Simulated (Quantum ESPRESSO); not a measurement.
# Carriers in TiO2, part 5 of 7

Aim: where do the bands of TiO2 have their extrema, how heavy are electrons and holes, and what Seebeck coefficient follows?

Quantum ESPRESSO 7.5; DFT PBEsol, scalar-relativistic, plane waves, GBRV ultrasoft pseudopotentials.

So far, gap on the ground-state mesh (eV): step 2 (a first look on a coarse mesh) 1.40; step 3 (relaxing the structure) 1.45. The relaxed cell has a = 4.846 Å (conventional setting).

### 6. Bands along a path

Eigenvalues along a path through the zone show the dispersion between the points of the mesh.

A path through the symmetry points, for the eye.

Contents of bands.in:

```
 &control
  verbosity = 'high'
    calculation='bands',
    prefix='x',
    outdir='./tmp',
    pseudo_dir='./pseudo',
 /
 &system
  nbnd = 66
    ibrav=0,
    nat=12,
    ntyp=2,
    ecutwfc=45.0,
    ecutrho=270.0,
    occupations='fixed',
 /
 &electrons
  diago_full_acc = .true.
  diago_thr_init = 1.0d-9
    conv_thr=1.0d-12,
    mixing_beta=0.7,
    electron_maxstep=100,
 /
ATOMIC_SPECIES
 Ti     47.8670  Ti.upf
 O      15.9990  O.upf
CELL_PARAMETERS angstrom
     4.845783554    0.000000000    0.000000000
     0.000000000    4.845783554    0.000000000
     0.000000000    0.000000000    4.845783554
ATOMIC_POSITIONS crystal
 Ti     0.500000000   0.500000000   0.000000000
 Ti     0.500000000   0.000000000   0.500000000
 Ti     0.000000000   0.500000000   0.500000000
 Ti     0.000000000   0.000000000   0.000000000
 O      0.159181782   0.840818218   0.340818218
 O      0.840818218   0.340818218   0.159181782
 O      0.340818218   0.159181782   0.840818218
 O      0.659181782   0.659181782   0.659181782
 O      0.840818218   0.159181782   0.659181782
 O      0.159181782   0.659181782   0.840818218
 O      0.659181782   0.840818218   0.159181782
 O      0.340818218   0.340818218   0.340818218
K_POINTS crystal
 58
   0.000000000  0.000000000  0.000000000 1
   0.000000000  0.062500000  0.000000000 1
   0.000000000  0.125000000  0.000000000 1
   0.000000000  0.187500000  0.000000000 1
   0.000000000  0.250000000  0.000000000 1
   0.000000000  0.312500000  0.000000000 1
   0.000000000  0.375000000  0.000000000 1
   0.000000000  0.437500000  0.000000000 1
      [... 50 more points cut here ...]
```

Launch:

```console
$ OMP_NUM_THREADS=1 mpirun -n 4 pw.x -nk 4 -in bands.in > bands.out
```

What it wrote:

```text
[banner, memory and clock lines left out]
Program PWSCF v.7.5

     Atomic positions and unit cell read from directory:
     ./tmp/x.save/

     Message from routine setup:
     using ibrav=0 with symmetry is DISCOURAGED, use correct ibrav instead

     G-vector sticks info

     bravais-lattice index     =            0
     lattice parameter (alat)  =       9.1572  a.u.
     unit-cell volume          =     767.8717 (a.u.)^3
     number of atoms/cell      =           12
     number of atomic types    =            2
     number of electrons       =        96.00
     number of Kohn-Sham states=           66
     kinetic-energy cutoff     =      45.0000  Ry
     charge density cutoff     =     270.0000  Ry
     Exchange-correlation= SLA  PW   PSX  PSC
                           (   1   4  10   8   0   0   0)

     celldm(1)=   9.157204  celldm(2)=   0.000000  celldm(3)=   0.000000
     celldm(4)=   0.000000  celldm(5)=   0.000000  celldm(6)=   0.000000

     crystal axes: (cart. coord. in units of alat)
               a(1) = (   1.000000   0.000000   0.000000 )
               a(2) = (   0.000000   1.000000   0.000000 )
               a(3) = (   0.000000   0.000000   1.000000 )

     reciprocal axes: (cart. coord. in units 2 pi/alat)
               b(1) = (  1.000000  0.000000  0.000000 )
               b(2) = (  0.000000  1.000000  0.000000 )
               b(3) = (  0.000000  0.000000  1.000000 )

     PseudoPot. # 1 for Ti read from file:
     ./pseudo/Ti.upf
     Pseudo is Ultrasoft + core correction, Zval = 12.0
     Using radial grid of  851 points,  6 beta functions with:
                l(1) =   0
                l(2) =   0
                l(3) =   1
                l(4) =   1
                l(5) =   2
                l(6) =   2
     Q(r) pseudized with  6 coefficients,  rinner =    1.000   1.000   1.000
                                                       1.000   1.000

     PseudoPot. # 2 for O  read from file:
     ./pseudo/O.upf
     Pseudo is Ultrasoft + core correction, Zval =  6.0
     Using radial grid of  737 points,  5 beta functions with:
                l(1) =   0
                l(2) =   0
                l(3) =   1
                l(4) =   1
                l(5) =   2
     Q(r) pseudized with  8 coefficients,  rinner =    0.900   0.900   0.900
                                                       0.900   0.900

     atomic species   valence    mass     pseudopotential
     Ti               12.00    47.86700     Ti( 1.00)
     O                 6.00    15.99900     O ( 1.00)

     24 Sym. Ops., with inversion, found (18 have fractional translation)

   Cartesian axes

     site n.     atom                  positions (alat units)
         1        Ti     tau(   1) = (   0.5000000   0.5000000   0.0000000  )
         2        Ti     tau(   2) = (   0.5000000   0.0000000   0.5000000  )
         3        Ti     tau(   3) = (   0.0000000   0.5000000   0.5000000  )
         4        Ti     tau(   4) = (   0.0000000   0.0000000   0.0000000  )
         5        O      tau(   5) = (   0.1591818   0.8408182   0.3408182  )
         6        O      tau(   6) = (   0.8408182   0.3408182   0.1591818  )
         7        O      tau(   7) = (   0.3408182   0.1591818   0.8408182  )
         8        O      tau(   8) = (   0.6591818   0.6591818   0.6591818  )
         9        O      tau(   9) = (   0.8408182   0.1591818   0.6591818  )
        10        O      tau(  10) = (   0.1591818   0.6591818   0.8408182  )
        11        O      tau(  11) = (   0.6591818   0.8408182   0.1591818  )
        12        O      tau(  12) = (   0.3408182   0.3408182   0.3408182  )

   Crystallographic axes

     site n.     atom                  positions (cryst. coord.)
         1        Ti     tau(   1) = (  0.5000000  0.5000000  0.0000000  )
         2        Ti     tau(   2) = (  0.5000000  0.0000000  0.5000000  )
         3        Ti     tau(   3) = (  0.0000000  0.5000000  0.5000000  )
         4        Ti     tau(   4) = (  0.0000000  0.0000000  0.0000000  )
         5        O      tau(   5) = (  0.1591818  0.8408182  0.3408182  )
         6        O      tau(   6) = (  0.8408182  0.3408182  0.1591818  )
         7        O      tau(   7) = (  0.3408182  0.1591818  0.8408182  )
         8        O      tau(   8) = (  0.6591818  0.6591818  0.6591818  )
         9        O      tau(   9) = (  0.8408182  0.1591818  0.6591818  )
        10        O      tau(  10) = (  0.1591818  0.6591818  0.8408182  )
        11        O      tau(  11) = (  0.6591818  0.8408182  0.1591818  )
        12        O      tau(  12) = (  0.3408182  0.3408182  0.3408182  )

     number of k points=    58
                       cart. coord. in units 2pi/alat
        k(    1) = (   0.0000000   0.0000000   0.0000000), wk =   0.0344828
        k(    2) = (   0.0000000   0.0625000   0.0000000), wk =   0.0344828
        k(    3) = (   0.0000000   0.1250000   0.0000000), wk =   0.0344828
        k(    4) = (   0.0000000   0.1875000   0.0000000), wk =   0.0344828
        k(    5) = (   0.0000000   0.2500000   0.0000000), wk =   0.0344828
        k(    6) = (   0.0000000   0.3125000   0.0000000), wk =   0.0344828
        [...]

                       cryst. coord.
        k(    1) = (   0.0000000   0.0000000   0.0000000), wk =   0.0344828
        k(    2) = (   0.0000000   0.0625000   0.0000000), wk =   0.0344828
        k(    3) = (   0.0000000   0.1250000   0.0000000), wk =   0.0344828
        k(    4) = (   0.0000000   0.1875000   0.0000000), wk =   0.0344828
        k(    5) = (   0.0000000   0.2500000   0.0000000), wk =   0.0344828
        k(    6) = (   0.0000000   0.3125000   0.0000000), wk =   0.0344828
        [...]

     Dense  grid:    57555 G-vectors     FFT dimensions: (  48,  48,  48)

     Smooth grid:    31439 G-vectors     FFT dimensions: (  40,  40,  40)

     Dynamical RAM for                 wfc:       3.94 MB

     Dynamical RAM for     wfc (w. buffer):       3.94 MB

     Dynamical RAM for           str. fact:       1.76 MB

     Dynamical RAM for           local pot:       0.00 MB

     Dynamical RAM for          nlocal pot:      10.51 MB

     Dynamical RAM for                qrad:       2.64 MB

     Dynamical RAM for          rho,v,vnew:       5.17 MB

     Dynamical RAM for           G-vectors:       3.53 MB

     Dynamical RAM for          h,s,v(r/c):       0.80 MB

     Dynamical RAM for          <psi|beta>:       0.18 MB

     Dynamical RAM for                 psi:       7.88 MB

     Dynamical RAM for                hpsi:       7.88 MB

     Dynamical RAM for                spsi:       7.88 MB

     Dynamical RAM for      wfcinit/wfcrot:       7.98 MB

     Dynamical RAM for           addusdens:      43.25 MB

     Check: negative core charge=   -0.000006

     The potential is recalculated from file :
     ./tmp/x.save/charge-density

     negative rho (up, down):  5.766E-03 0.000E+00
     Starting wfcs are   72 randomized atomic wfcs

     Band Structure Calculation
     Davidson diagonalization with overlap

     Computing kpt #:     1  of    15 on this pool

     Computing kpt #:     2  of    15 on this pool

     Computing kpt #:     3  of    15 on this pool

     Computing kpt #:     4  of    15 on this pool

     Computing kpt #:     5  of    15 on this pool

     Computing kpt #:     6  of    15 on this pool

     Computing kpt #:     7  of    15 on this pool

     Computing kpt #:     8  of    15 on this pool

     Computing kpt #:     9  of    15 on this pool

     Computing kpt #:    10  of    15 on this pool

     Computing kpt #:    11  of    15 on this pool

     Computing kpt #:    12  of    15 on this pool

     Computing kpt #:    13  of    15 on this pool

     Computing kpt #:    14  of    15 on this pool

     Computing kpt #:    15  of    15 on this pool

     ethr =  1.00E-09,  avg # of iterations = 26.3

     End of band structure calculation

          k = 0.0000 0.0000 0.0000 (  3887 PWs)   bands (ev):

   -46.0684 -46.0405 -46.0405 -46.0405 -22.5500 -22.5500 -22.5500 -22.4959
   -22.4014 -22.4014 -22.4014 -22.3404 -22.3404 -22.2938 -22.2938 -22.2938
    -7.7498  -6.2018  -6.2018  -6.2018  -5.6291  -5.6291  -5.6291  -4.7183
     4.9192   4.9192   4.9192   5.7848   5.7848   5.7848   7.0435   7.0435
     7.0435   7.1081   7.1081   7.6647   7.6647   8.6426   8.6426   8.6426
     8.8893   9.9254   9.9254   9.9254  10.2886  10.8677  10.8677  10.8677
    12.6437  12.6437  12.6437  12.9220  12.9220  13.1523  13.1523  13.1523
    13.2906  14.4324  14.4324  14.4324  15.2942  15.2942  15.2942  17.3863
    17.3863  17.5631

          k = 0.0000 0.0625 0.0000 (  3899 PWs)   bands (ev):

   -46.0682 -46.0408 -46.0405 -46.0405 -22.5486 -22.5485 -22.5479 -22.4955
   -22.4026 -22.4017 -22.4009 -22.3418 -22.3401 -22.2960 -22.2949 -22.2944
    -7.7343  -6.2070  -6.1971  -6.1921  -5.6422  -5.6320  -5.6315  -4.7337
     4.9324   4.9376   4.9557   5.7952   5.7961   5.8055   6.9146   6.9934
     7.0336   7.1064   7.2397   7.6112   7.6509   8.6687   8.6707   8.6782
     8.9116   9.8607   9.8924   9.9006  10.2826  10.8087  10.8497  10.8505
    12.6679  12.6705  12.6741  12.9301  12.9623  13.1526  13.1596  13.1696
    13.2948  14.4213  14.4215  14.4294  15.3006  15.3105  15.3124  17.3558
    17.3774  17.5415

          k = 0.0000 0.1250 0.0000 (  3895 PWs)   bands (ev):

[...]
17.3517  17.4781

          k = 0.0000 0.1875 0.0000 (  3907 PWs)   bands (ev):

[...]
17.3128  17.3764

     [... levels at further points cut ...]
          k = 0.5000 0.0000 0.0000 (  3948 PWs)   bands (ev):

   -46.0545 -46.0545 -46.0405 -46.0405 -22.4953 -22.4953 -22.4775 -22.4775
   -22.4336 -22.4336 -22.3978 -22.3978 -22.3393 -22.3393 -22.3210 -22.3210
    -6.9108  -6.9108  -5.9944  -5.9944  -5.7648  -5.7648  -5.4226  -5.4226
     5.4388   5.4388   5.9458   5.9458   6.2460   6.2460   6.5080   6.5080
     6.9377   6.9377   7.4493   7.4493   7.4551   7.4551   8.4739   8.4739
     9.1690   9.1690   9.7043   9.7043  10.0860  10.0860  10.5961  10.5961
    13.0890  13.0890  13.2437  13.2437  13.3206  13.3206  13.3862  13.3862
    13.9664  13.9664  14.0801  14.0801  16.0485  16.0485  16.0672  16.0672
    16.7896  16.7896

     XML data file, pseudopotentials, collected wavefunctions
```

It took 52 s on 4 MPI ranks of Arm Neoverse V1, shared host; peak memory 0.09 GiB; 3.4 min of CPU time.

The electronic bands at the labelled points (eV, zero at the Fermi or highest occupied level of the dense run; v1 is the highest filled band, c1 the lowest empty one):

| point | v4 | v3 | v2 | v1 | c1 | c2 | c3 | c4 |
| --- | --- | --- | --- | --- | --- | --- | --- | --- |
| Γ | -0.58 | 0.00 | 0.00 | 0.00 | 1.78 | 1.78 | 1.78 | 2.05 |
| halfway | -1.03 | -0.23 | -0.21 | -0.19 | 2.08 | 2.08 | 2.09 | 2.15 |
| X | -0.78 | -0.78 | -0.27 | -0.27 | 2.22 | 2.22 | 2.38 | 2.38 |
| halfway | -0.95 | -0.95 | -0.70 | -0.70 | 2.11 | 2.11 | 2.12 | 2.12 |
| M | -0.92 | -0.92 | -0.92 | -0.92 | 2.13 | 2.13 | 2.13 | 2.13 |
| halfway | -1.21 | -0.70 | -0.41 | -0.35 | 1.86 | 2.07 | 2.23 | 2.25 |
| Γ | -0.58 | 0.00 | 0.00 | 0.00 | 1.78 | 1.78 | 1.78 | 2.05 |
| halfway | -0.90 | -0.76 | -0.76 | -0.61 | 1.82 | 1.82 | 2.24 | 2.37 |
| R | -1.35 | -1.35 | -1.35 | -1.35 | 1.45 | 1.45 | 1.45 | 1.45 |
| halfway | -0.93 | -0.93 | -0.81 | -0.81 | 1.82 | 1.82 | 2.11 | 2.11 |
| X | -0.78 | -0.78 | -0.27 | -0.27 | 2.22 | 2.22 | 2.38 | 2.38 |
| jump to R | -1.35 | -1.35 | -1.35 | -1.35 | 1.45 | 1.45 | 1.45 | 1.45 |
| halfway | -1.04 | -1.04 | -1.04 | -1.04 | 1.84 | 1.84 | 1.84 | 1.84 |
| M | -0.92 | -0.92 | -0.92 | -0.92 | 2.13 | 2.13 | 2.13 | 2.13 |
| halfway | -0.88 | -0.88 | -0.45 | -0.45 | 1.95 | 1.95 | 2.29 | 2.29 |
| X1 | -0.78 | -0.78 | -0.27 | -0.27 | 2.22 | 2.22 | 2.38 | 2.38 |

On this path the gap is indirect, 1.45 eV, with the valence top at Γ and the conduction bottom at R. The least direct gap is 1.78 eV.

(Part 5 of 7 ends here.)

[Launcher and loader lines and one remark on files are left out of these logs.]

[Logs are printed without paths, hosts, clocks, repeated set-up lines and the standing remarks that a program may print on its own settings, such as how far it seeks lower states.]

[Hosts, paths, dates, database ids (printed as entryN), source tags and the programs' standing remarks are cut or masked in the printed files.]
